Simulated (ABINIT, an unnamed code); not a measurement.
WO3 (Pm-3m), treated twice.

The structure is cubic, space group Pm-3m (No. 221). The conventional cell has a = 3.806 Å, b = 3.806 Å, c = 3.806 Å, α = 90.00°, β = 90.00°, γ = 90.00°. W has 6 O at 1.90 Å nearest. Nearest to O lie 2 W at 1.90 Å. Farther neighbours and most contacts between anions are not listed.

```cif
data_structure
_symmetry_space_group_name_H-M 'P 1'
_symmetry_Int_Tables_number 1
_cell_length_a 3.8062
_cell_length_b 3.8062
_cell_length_c 3.8062
_cell_angle_alpha 90.000
_cell_angle_beta 90.000
_cell_angle_gamma 90.000
_cell_volume 55.14
loop_
_atom_site_label
_atom_site_type_symbol
_atom_site_fract_x
_atom_site_fract_y
_atom_site_fract_z
_atom_site_occupancy
W1 W 0.00000 0.00000 0.00000 1
O2 O 0.00000 0.00000 0.50000 1
O3 O 0.00000 0.50000 0.00000 1
O4 O 0.50000 0.00000 0.00000 1
```

The cell and positions are those that the Materials Project relaxed with its own functionals (PBE, PBE+U or r2SCAN), kept fixed. Spin-orbit coupling is left out unless a run names it.

The first (ABINIT, G0W0 on LDA, norm-conserving files, 4×4×4 mesh, 52 bands, screening to 114.3 eV, Godby-Needs plasmon pole) moved the gap on the mesh from 0.54 eV to 1.61 eV.

Question: What gap does the second give (ABINIT, G0W0 on LDA, norm-conserving files, 4×4×4 mesh, 105 bands, screening to 176.9 eV, Godby-Needs plasmon pole)?

1.43 eV, that is −0.18 eV from the first. More bands and a higher cutoff deepen the correlation part, unequally for the two edges.

In the G0W0 run levels were corrected at 2 k points alone, so a gap called «on the mesh» is the least over those, and an edge elsewhere would be missed.

The 4×4×4 mesh is coarse for this cell, which bears on the long-range parts of exchange and screening.

Wall times in the study that this comes from, which may hold more runs than are used here (ABINIT, LDA, WO3, 4 atoms, cutoff 36 Ha), all on 4 MPI ranks of Arm Neoverse V1, shared host:

| run | k-mesh | bands | screening cutoff | frequencies | wall time |
| --- | --- | --- | --- | --- | --- |
| SCF | 6×6×6 | – | – | – | 21 s |
| states at fixed density | 4×4×4 | 113 | – | – | 2.1 min |
| screening | 4×4×4 | 52 | 4.2 Ha | plasmon pole | 19 s |
| G0W0 self-energy | 4×4×4 | 52 | 4.2 Ha | plasmon pole | 5.5 s |
| screening | 4×4×4 | 105 | 6.5 Ha | plasmon pole | 60 s |
| G0W0 self-energy | 4×4×4 | 105 | 6.5 Ha | plasmon pole | 17 s |

Each time is that of one step. Some steps read the files of earlier runs, which need not all be listed here.

[Paths, hosts, dates, memory and timing lines, banners, echoed tables and standing remarks are left out of the program output.]

[Logs are printed without paths, hosts, clocks, repeated set-up lines and the standing remarks that a program may print on its own settings, such as how far it seeks lower states.]

[Runs of the session that timed out or met a known fault of the program may be left out.]

[Hosts, paths, dates, database ids (printed as entryN), source tags and the programs' standing remarks are cut or masked in the printed files.]

[G0W0 gaps are taken among the corrected bands and points alone; a level outside them can change the order at an edge.]

[Where the unnamed code stands beside ABINIT at settings called matched, ABINIT's density can come from a denser mesh and the files from another edition; pairs whose starting gaps differed by over 0.03 eV were left out, so agreement reads better than it is.]
